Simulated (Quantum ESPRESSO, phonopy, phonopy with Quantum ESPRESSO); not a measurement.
# KCl (Fm-3m): a volume series of phonon spectra, part 2 of 2

Which modes of KCl drive its thermal expansion?

What experiment has found for this phase:
- volume expansion coefficient 111.3 1e-6/K and heat capacity C_P per formula unit 51.7 J/mol/K near room temperature (given in “High-Throughput Prediction of Finite-Temperature Properties using the Quasi-Harmonic Approximation”, 2016, arXiv:1603.06924)
- volume expansion coefficient 114.9 1e-6/K near room temperature (given in “Descriptors for thermal expansion in solids”, 2017, arXiv:1701.03966)

Quantum ESPRESSO 7.5; DFT LDA, scalar-relativistic, plane waves, GBRV ultrasoft pseudopotentials.

So far. Step 16 (Phonons, V/V0 0.985): No mode is imaginary beyond numerical noise along the path. The highest zone-centre mode (no LO–TO term) moved by +3.4 % for a volume change of -1.5 %. Step 16 (Phonons, V/V0 0.985): The time given is that of the 2 pw.x runs on displaced cells behind this step, not all of which are shown.

### Step 17. Self-consistent run, V/V0 1.03

This step: DFT LDA, scalar-relativistic, plane waves, GBRV ultrasoft pseudopotentials (Quantum ESPRESSO 7.5).

System of this step: KCl. Symmetry: Fm-3m, No. 225, cubic system. Conventional cell: a = 6.107 Å, b = 6.107 Å, c = 6.107 Å, α = 90.00°, β = 90.00°, γ = 90.00°. Nearest to K lie 6 Cl at 3.05 Å. Cl has 6 K at 3.05 Å nearest. Farther neighbours and most contacts between anions are not listed.

Contents of scf.in:

```
&CONTROL
  calculation = 'scf'
  prefix      = 'x'
  outdir      = './tmp'
  pseudo_dir  = './pseudo'
  tprnfor     = .true.
  tstress     = .true.
/
&SYSTEM
  ibrav       = 0
  nat         = 2
  ntyp        = 2
  ecutwfc     = 40.0
  ecutrho     = 240.0
  occupations = 'fixed'
  nbnd        = 10
/
&ELECTRONS
  conv_thr         = 1.0d-12
  mixing_beta      = 0.7
  electron_maxstep = 100
/
ATOMIC_SPECIES
 K      39.0983  K.upf
 Cl     35.4500  Cl.upf
CELL_PARAMETERS angstrom
     0.000000000    3.053717010    3.053717010
     3.053717010    0.000000000    3.053717010
     3.053717010    3.053717010    0.000000000
ATOMIC_POSITIONS crystal
 K      0.000000000   0.000000000   0.000000000
 Cl     0.500000000   0.500000000   0.500000000
K_POINTS automatic
 6 6 6 0 0 0
```

On the command line:

```console
$ OMP_NUM_THREADS=1 mpirun -n 4 pw.x -nk 4 -in scf.in > scf.out
```

It took 3.5 s on 4 MPI ranks of AMD EPYC 9R45, shared host; 13 s of CPU time.

The run ends at a pressure of -1.10 GPa.

### Step 18. Born charges and dielectric tensor

Contents of ph.in:

```
phonons
&INPUTPH
  prefix = 'x'
  outdir = './tmp'
  fildyn = 'x.dyn'
  tr2_ph = 1.0d-18
  epsil  = .true.
/
0.000000000 0.000000000 0.000000000
```

scf.in is that of step 17.

On the command line:

```console
$ OMP_NUM_THREADS=1 mpirun -n 4 ph.x -nk 4 -in ph.in > ph.out
```

Elapsed: 21 s, on 4 MPI ranks.

The Born charges sum to zero within 0.014 e; the rest is removed before use. Acoustic frequencies in this log differ from zero by the error of the sum rule, which ph.x does not impose.

### Step 19. A displaced supercell

System of this step: KCl. The structure is orthorhombic, space group Imm2 (No. 44). Conventional cell: a = 8.637 Å, b = 12.215 Å, c = 8.637 Å, α = 90.00°, β = 90.00°, γ = 90.00°. Nearest to K lie 6 Cl at 3.04 to 3.07 Å. Nearest to K lie 6 Cl at 3.05 Å. Nearest to Cl lie 6 K at 3.05 Å. Farther neighbours and most contacts between anions are not listed.

Contents of disp-00001.in:

```
&CONTROL
  calculation = 'scf'
  prefix      = 'x'
  outdir      = './tmp'
  pseudo_dir  = './pseudo'
  tprnfor     = .true.
  disk_io     = 'none'
/
&SYSTEM
  ibrav       = 0
  nat         = 16
  ntyp        = 2
  ecutwfc     = 40.0
  ecutrho     = 240.0
  occupations = 'fixed'
  nbnd        = 66
/
&ELECTRONS
  conv_thr         = 1.0d-11
  mixing_beta      = 0.7
  electron_maxstep = 100
/
ATOMIC_SPECIES
 K      39.0983  K.upf
 Cl     35.4500  Cl.upf
CELL_PARAMETERS angstrom
     0.000000000    6.107434020    6.107434020
     6.107434020    0.000000000    6.107434020
     6.107434020    6.107434020    0.000000000
ATOMIC_POSITIONS crystal
 K      0.002315561   0.000000000   0.000000000
 K      0.500000000   0.000000000   0.000000000
 K      0.000000000   0.500000000   0.000000000
 K      0.500000000   0.500000000   0.000000000
 K      0.000000000   0.000000000   0.500000000
 K      0.500000000   0.000000000   0.500000000
 K      0.000000000   0.500000000   0.500000000
 K      0.500000000   0.500000000   0.500000000
 Cl     0.250000000   0.250000000   0.250000000
 Cl     0.750000000   0.250000000   0.250000000
 Cl     0.250000000   0.750000000   0.250000000
 Cl     0.750000000   0.750000000   0.250000000
 Cl     0.250000000   0.250000000   0.750000000
 Cl     0.750000000   0.250000000   0.750000000
 Cl     0.250000000   0.750000000   0.750000000
 Cl     0.750000000   0.750000000   0.750000000
K_POINTS automatic
 3 3 3 0 0 0
```

On the command line:

```console
$ OMP_NUM_THREADS=1 mpirun -n 2 pw.x -nk 2 -in disp-00001.in > disp-00001.out
```

Wall time 2 min (2 MPI ranks); 4 min of CPU time.

### Step 20. Lattice dynamics at this volume, V/V0 1.03

This step: DFT LDA, scalar-relativistic, plane waves, GBRV ultrasoft pseudopotentials (phonopy with Quantum ESPRESSO 4.10.0 / 7.5).

Wall time 2 min (4 threads).

No mode is imaginary beyond numerical noise along the path. The highest zone-centre mode (no LO–TO term) moved by -6.6 % for a volume change of +3.0 %.

The time given is that of the 2 pw.x runs on displaced cells behind this step, not all of which are shown.

### Step 21. Self-consistent run, V/V0 0.97

This step: DFT LDA, scalar-relativistic, plane waves, GBRV ultrasoft pseudopotentials (Quantum ESPRESSO 7.5).

System of this step: KCl. The structure is cubic, space group Fm-3m (No. 225). The conventional cell has a = 5.986 Å, b = 5.986 Å, c = 5.986 Å, α = 90.00°, β = 90.00°, γ = 90.00°. K has 6 Cl at 2.99 Å nearest. Cl has 6 K at 2.99 Å nearest. Farther neighbours and most contacts between anions are not listed.

Edit scf.in of step 18 so:

```diff
@@ -26,5 +26,5 @@
 CELL_PARAMETERS angstrom
-     0.000000000    3.053717010    3.053717010
-     3.053717010    0.000000000    3.053717010
-     3.053717010    3.053717010    0.000000000
+     0.000000000    2.993231393    2.993231393
+     2.993231393    0.000000000    2.993231393
+     2.993231393    2.993231393    0.000000000
 ATOMIC_POSITIONS crystal
```

On the command line:

```console
$ OMP_NUM_THREADS=1 mpirun -n 4 pw.x -nk 4 -in scf.in > scf.out
```

It took 2.8 s on 4 MPI ranks; 10 s of CPU time.

The run ends at a pressure of 0.43 GPa.

### Step 22. Zone-centre response

ph.in is that of step 18.

scf.in is that of step 21.

On the command line:

```console
$ OMP_NUM_THREADS=1 mpirun -n 4 ph.x -nk 4 -in ph.in > ph.out
```

Elapsed: 19 s, on 4 MPI ranks.

The Born charges sum to zero within 0.014 e; the rest is removed before use. Acoustic frequencies in this log differ from zero by the error of the sum rule, which ph.x does not impose.

### Step 23. Forces on a displaced cell

System of this step: KCl. Symmetry: Imm2, No. 44, orthorhombic system. Conventional cell: a = 8.466 Å, b = 11.973 Å, c = 8.466 Å, α = 90.00°, β = 90.00°, γ = 90.00°. Nearest to K lie 6 Cl at 2.98 to 3.01 Å. Nearest to K lie 6 Cl at 2.99 Å. K has 6 Cl at 2.99 Å nearest. Nearest to Cl lie 6 K at 2.99 Å. Farther neighbours and most contacts between anions are not listed.

Edit disp-00001.in of step 19 so:

```diff
@@ -26,7 +26,7 @@
 CELL_PARAMETERS angstrom
-     0.000000000    6.107434020    6.107434020
-     6.107434020    0.000000000    6.107434020
-     6.107434020    6.107434020    0.000000000
+     0.000000000    5.986462786    5.986462786
+     5.986462786    0.000000000    5.986462786
+     5.986462786    5.986462786    0.000000000
 ATOMIC_POSITIONS crystal
- K      0.002315561   0.000000000   0.000000000
+ K      0.002362353   0.000000000   0.000000000
  K      0.500000000   0.000000000   0.000000000
```

On the command line:

```console
$ OMP_NUM_THREADS=1 mpirun -n 2 pw.x -nk 2 -in disp-00001.in > disp-00001.out
```

Elapsed: 2 min, on 2 MPI ranks; 4.1 min of CPU time.

### Step 24. Phonons, V/V0 0.97

This step: DFT LDA, scalar-relativistic, plane waves, GBRV ultrasoft pseudopotentials (phonopy with Quantum ESPRESSO 4.10.0 / 7.5).

Run time: 2.2 min. Hardware: 4 threads; 8.6 min of CPU time.

Phonopy, LO-TO term from ph.x's tensors. The phonon branches at the labelled points (cm⁻¹):

| point | branch 1 | branch 2 | branch 3 | branch 4 | branch 5 | branch 6 |
| --- | --- | --- | --- | --- | --- | --- |
| Γ | 0 | 0 | 0 | 178 | 178 | 235 |
| halfway | 44 | 44 | 138 | 182 | 183 | 183 |
| X | 52 | 52 | 102 | 184 | 184 | 191 |
| halfway | 61 | 71 | 99 | 181 | 183 | 191 |
| U | 82 | 91 | 107 | 171 | 178 | 191 |
| jump to K | 82 | 91 | 107 | 171 | 178 | 191 |
| halfway | 53 | 104 | 121 | 150 | 185 | 201 |
| Γ | 0 | 0 | 0 | 178 | 178 | 235 |
| halfway | 76 | 76 | 96 | 167 | 167 | 219 |
| L | 128 | 128 | 138 | 138 | 168 | 177 |
| halfway | 101 | 101 | 145 | 146 | 178 | 182 |
| W | 81 | 81 | 138 | 141 | 190 | 190 |
| halfway | 62 | 89 | 96 | 173 | 186 | 191 |
| X | 52 | 52 | 102 | 184 | 184 | 191 |

No mode is imaginary beyond numerical noise along the path. The highest zone-centre mode (no LO–TO term) moved by +6.9 % for a volume change of -3.0 %.

The time given is that of the 2 pw.x runs on displaced cells behind this step, not all of which are shown.

### Step 25. Self-consistent run, V/V0 1.05

This step: DFT LDA, scalar-relativistic, plane waves, GBRV ultrasoft pseudopotentials (Quantum ESPRESSO 7.5).

System of this step: KCl. Symmetry: Fm-3m, No. 225, cubic system. The conventional cell has a = 6.147 Å, b = 6.147 Å, c = 6.147 Å, α = 90.00°, β = 90.00°, γ = 90.00°. K has 6 Cl at 3.07 Å nearest. Cl has 6 K at 3.07 Å nearest. Farther neighbours and most contacts between anions are not listed.

Edit scf.in of step 22 so:

```diff
@@ -26,5 +26,5 @@
 CELL_PARAMETERS angstrom
-     0.000000000    2.993231393    2.993231393
-     2.993231393    0.000000000    2.993231393
-     2.993231393    2.993231393    0.000000000
+     0.000000000    3.073355601    3.073355601
+     3.073355601    0.000000000    3.073355601
+     3.073355601    3.073355601    0.000000000
 ATOMIC_POSITIONS crystal
```

On the command line:

```console
$ OMP_NUM_THREADS=1 mpirun -n 4 pw.x -nk 4 -in scf.in > scf.out
```

Elapsed: 2.9 s, on 4 MPI ranks; 11 s of CPU time.

The run ends at a pressure of -1.49 GPa.

### Step 26. Zone-centre response

ph.in is that of step 22.

scf.in is that of step 25.

On the command line:

```console
$ OMP_NUM_THREADS=1 mpirun -n 4 ph.x -nk 4 -in ph.in > ph.out
```

The job ended after 21 s (4 MPI ranks).

ε∞:

```
2.47 0.00 0.00
0.00 2.47 0.00
0.00 0.00 2.47
```

The Born charges sum to zero within 0.014 e; the rest is removed before use. Acoustic frequencies in this log differ from zero by the error of the sum rule, which ph.x does not impose.

### Step 27. Forces on a displaced cell

System of this step: KCl. Symmetry: Imm2, No. 44, orthorhombic system. The conventional cell has a = 8.693 Å, b = 12.293 Å, c = 8.693 Å, α = 90.00°, β = 90.00°, γ = 90.00°. Nearest to K lie 6 Cl at 3.06 to 3.09 Å. Nearest to K lie 6 Cl at 3.07 Å. Nearest to Cl lie 6 K at 3.07 Å. Farther neighbours and most contacts between anions are not listed.

Edit disp-00001.in of step 23 so:

```diff
@@ -26,7 +26,7 @@
 CELL_PARAMETERS angstrom
-     0.000000000    5.986462786    5.986462786
-     5.986462786    0.000000000    5.986462786
-     5.986462786    5.986462786    0.000000000
+     0.000000000    6.146711203    6.146711203
+     6.146711203    0.000000000    6.146711203
+     6.146711203    6.146711203    0.000000000
 ATOMIC_POSITIONS crystal
- K      0.002362353   0.000000000   0.000000000
+ K      0.002300765   0.000000000   0.000000000
  K      0.500000000   0.000000000   0.000000000
```

On the command line:

```console
$ OMP_NUM_THREADS=1 mpirun -n 2 pw.x -nk 2 -in disp-00001.in > disp-00001.out
```

The job ended after 2.1 min (2 MPI ranks).

### Step 28. Phonons, V/V0 1.05

This step: DFT LDA, scalar-relativistic, plane waves, GBRV ultrasoft pseudopotentials (phonopy with Quantum ESPRESSO 4.10.0 / 7.5).

Run time: 2.1 min. Hardware: 4 threads; 8.3 min of CPU time.

Phonopy, LO-TO term from ph.x's tensors. Phonon branches along the path, in cm⁻¹:

| point | branch 1 | branch 2 | branch 3 | branch 4 | branch 5 | branch 6 |
| --- | --- | --- | --- | --- | --- | --- |
| Γ | 0 | 0 | 0 | 149 | 149 | 212 |
| halfway | 47 | 47 | 113 | 152 | 152 | 169 |
| X | 59 | 59 | 107 | 152 | 152 | 156 |
| halfway | 64 | 73 | 104 | 149 | 152 | 156 |
| U | 76 | 96 | 102 | 141 | 149 | 157 |
| jump to K | 76 | 96 | 102 | 141 | 149 | 157 |
| halfway | 56 | 86 | 104 | 126 | 154 | 183 |
| Γ | 0 | 0 | 0 | 149 | 149 | 212 |
| halfway | 64 | 64 | 87 | 140 | 140 | 198 |
| L | 108 | 108 | 116 | 116 | 151 | 160 |
| halfway | 93 | 94 | 126 | 126 | 149 | 154 |
| W | 86 | 86 | 119 | 121 | 156 | 156 |
| halfway | 68 | 83 | 101 | 144 | 154 | 156 |
| X | 59 | 59 | 107 | 152 | 152 | 156 |

No mode is imaginary beyond numerical noise along the path. The highest zone-centre mode (no LO–TO term) moved by -10.8 % for a volume change of +5.0 %.

The time given is that of the 2 pw.x runs on displaced cells behind this step, not all of which are shown.

### Step 29. Mode Grüneisen parameters

This step: DFT LDA, scalar-relativistic, plane waves, GBRV ultrasoft pseudopotentials (phonopy 4.10.0).

This step gave:

- share of modes with a negative Grüneisen parameter: 0.113

Mean Grüneisen, by row:

| T (K) | heat-capacity-weighted mean | root mean square |
| --- | --- | --- |
| 50 | 1.074 | 1.521 |
| 100 | 1.365 | 1.693 |
| 200 | 1.448 | 1.74 |
| 300 | 1.463 | 1.748 |
| 500 | 1.471 | 1.753 |
| 800 | 1.474 | 1.754 |

The mean mode Grueneisen parameter by wavenumber:

| wavenumber (cm⁻¹) | mean mode Grueneisen parameter |
| --- | --- |
| 3.7 | - |
| 11.2 | - |
| 26.2 | 0.952 |
| 33.6 | 0.0785 |
| 48.6 | 0.149 |
| 56.1 | -0.343 |
| 63.5 | 0.155 |
| 78.5 | 0.401 |
| 86.0 | 0.728 |
| 93.4 | 0.691 |
| 108.4 | 1.41 |
| 115.9 | 1.54 |
| 130.8 | 1.8 |
| 138.3 | 1.86 |
| 145.8 | 2 |
| 160.7 | 2.1 |
| 168.2 | 2.24 |
| 175.7 | 2.22 |
| 190.6 | 1.34 |
| 198.1 | 1.28 |
| 213.0 | 1.29 |
| 220.5 | 1.29 |

Volume series, by row:

| V/V0 | V (Å³/atom) | pressure (GPa) | E - E0 (meV/atom) | gap (eV) | zero-point energy (meV/atom) | lowest on the path (cm⁻¹) | highest at Gamma without the LO-TO term (cm⁻¹) |
| --- | --- | --- | --- | --- | --- | --- | --- |
| 0.97 | 26.82 | 0.434 | 3.904 | 5.282 | 25.45 | 0 | 178.5 |
| 0.985 | 27.23 | 0.002 | 1.279 | 5.221 | 24.82 | 0 | 172.6 |
| 1 | 27.65 | -0.4 | 0 | 5.163 | 24.2 | 0 | 166.9 |
| 1.015 | 28.06 | -0.767 | -0.316 | 5.107 | 23.59 | 0 | 161.4 |
| 1.03 | 28.48 | -1.097 | 0.146 | 5.052 | 23.01 | 0 | 155.9 |
| 1.05 | 29.03 | -1.495 | 2.153 | 4.982 | 22.24 | 0 | 148.9 |

Table of optical frequency at Gamma without the LO-TO term, mode 4 by V/V0:

| V/V0 | optical frequency at Gamma without the LO-TO term, mode 4 (cm⁻¹) |
| --- | --- |
| 0.9700 | 179 |
| 0.9850 | 173 |
| 1.0000 | 167 |
| 1.0150 | 161 |
| 1.0300 | 156 |
| 1.0500 | 149 |

Grüneisen at points, by row:

| point | branch | frequency (cm⁻¹) | mode Grüneisen parameter |
| --- | --- | --- | --- |
| Γ | 4 | 166.9 | 2.24 |
| Γ | 6 | 225.4 | 1.3 |
| X | 1 | 55.3 | -1.43 |
| X | 3 | 104 | -0.65 |
| X | 4 | 171.8 | 2.4 |
| X | 6 | 177.6 | 2.51 |
| U | 1 | 79.5 | 0.93 |
| U | 2 | 93.4 | -0.68 |
| U | 3 | 104.9 | 0.64 |
| U | 4 | 159.6 | 2.39 |
| U | 5 | 166.8 | 2.22 |
| U | 6 | 177.6 | 2.45 |
| K | 1 | 79.5 | 0.93 |
| K | 2 | 93.4 | -0.68 |
| K | 3 | 104.9 | 0.64 |
| K | 4 | 159.6 | 2.39 |
| K | 5 | 166.8 | 2.22 |
| K | 6 | 177.6 | 2.45 |
| L | 1 | 120.2 | 2.16 |
| L | 3 | 129.4 | 2.13 |
| L | 5 | 161.2 | 1.37 |
| L | 6 | 170.4 | 1.31 |
| W | 1 | 83.4 | -0.78 |
| W | 3 | 130.7 | 1.94 |
| W | 4 | 133.1 | 1.92 |
| W | 5 | 176.3 | 2.42 |

### Step 30. Free-energy fit

The energy (each curve on its own zero) by volume; values in meV/atom:

| volume (Å³/atom) | static | F at 0 K | F at 300 K | F at 900 K |
| --- | --- | --- | --- | --- |
| 26.818 | 4.22 | 5.79 | 8.76 | 17.3 |
| 27.232 | 1.6 | 2.53 | 4.4 | 9.71 |
| 27.647 | 0.32 | 0.63 | 1.34 | 3.3 |
| 28.062 | 0 | -0.29 | -0.78 | -2.23 |
| 28.477 | 0.46 | -0.42 | -2.11 | -6.97 |
| 29.029 | 2.47 | 0.82 | -2.55 | -12.1 |

Phonopy-qha, vinet fit of F(V) at each temperature; no electronic free energy. Qha vinet, by row:

| T (K) | fitted volume (Å³/atom) | alpha_V (1e-6/K) | B_T (GPa) | C_P (J/mol-atom/K) | Grueneisen |
| --- | --- | --- | --- | --- | --- |
| 75 | 28.32 | 56.95 | 21.68 | 15.68 | 1.338 |
| 100 | 28.37 | 74.92 | 21.26 | 19.19 | 1.432 |
| 125 | 28.43 | 86.88 | 20.79 | 21.25 | 1.48 |
| 150 | 28.5 | 95.48 | 20.29 | 22.55 | 1.509 |
| 175 | 28.57 | 102.3 | 19.77 | 23.44 | 1.528 |
| 200 | 28.64 | 108.1 | 19.25 | 24.08 | 1.543 |
| 225 | 28.72 | 113.5 | 18.71 | 24.59 | 1.556 |

Volume expansion coefficient, phonopy-qha, Vinet against temperature:

| temperature (K) | volume expansion coefficient, phonopy-qha, Vinet (1e-6/K) |
| --- | --- |
| 75.0 | 57.0 |
| 100.0 | 74.9 |
| 125.0 | 86.9 |
| 150.0 | 95.5 |
| 175.0 | 102 |
| 200.0 | 108 |
| 225.0 | 113 |

### Step 31. Outcome

| Item | Value |
| --- | --- |
| mean mode Grüneisen parameter at 300 K | 1.46 |

What this shows: The table stops at 225 K because beyond it the fitted volume comes within 1 % of the largest computed cell, where the fit loses its support. The heat-capacity-weighted Grüneisen parameter goes from 1.07 at 50 K to 1.47 at 800 K; 11 % of the modes stiffen on expansion. Weighting γ by the density of states and each mode's heat capacity at 300 K, modes below 80 cm⁻¹ give about 2 % of the sum of γC that drives the expansion, those up to 150 cm⁻¹ 41 % and the rest 57 %. Among the labelled points γ is largest for branch 6 at X (178 cm⁻¹, 2.5) and most negative for branch 1 at X (55.3 cm⁻¹, -1.4).

[Logs are printed without paths, hosts, clocks, repeated set-up lines and the standing remarks that a program may print on its own settings, such as how far it seeks lower states.]

[Hosts, paths, dates, database ids (printed as entryN), source tags and the programs' standing remarks are cut or masked in the printed files.]

[A step with changed settings may run another functional than the one named; its input shows which.]

[Pressures of single members of a volume series are the stress at the run's cutoff; with an incomplete basis they can lie off −dE/dV of the same runs, and they are not shown converged.]
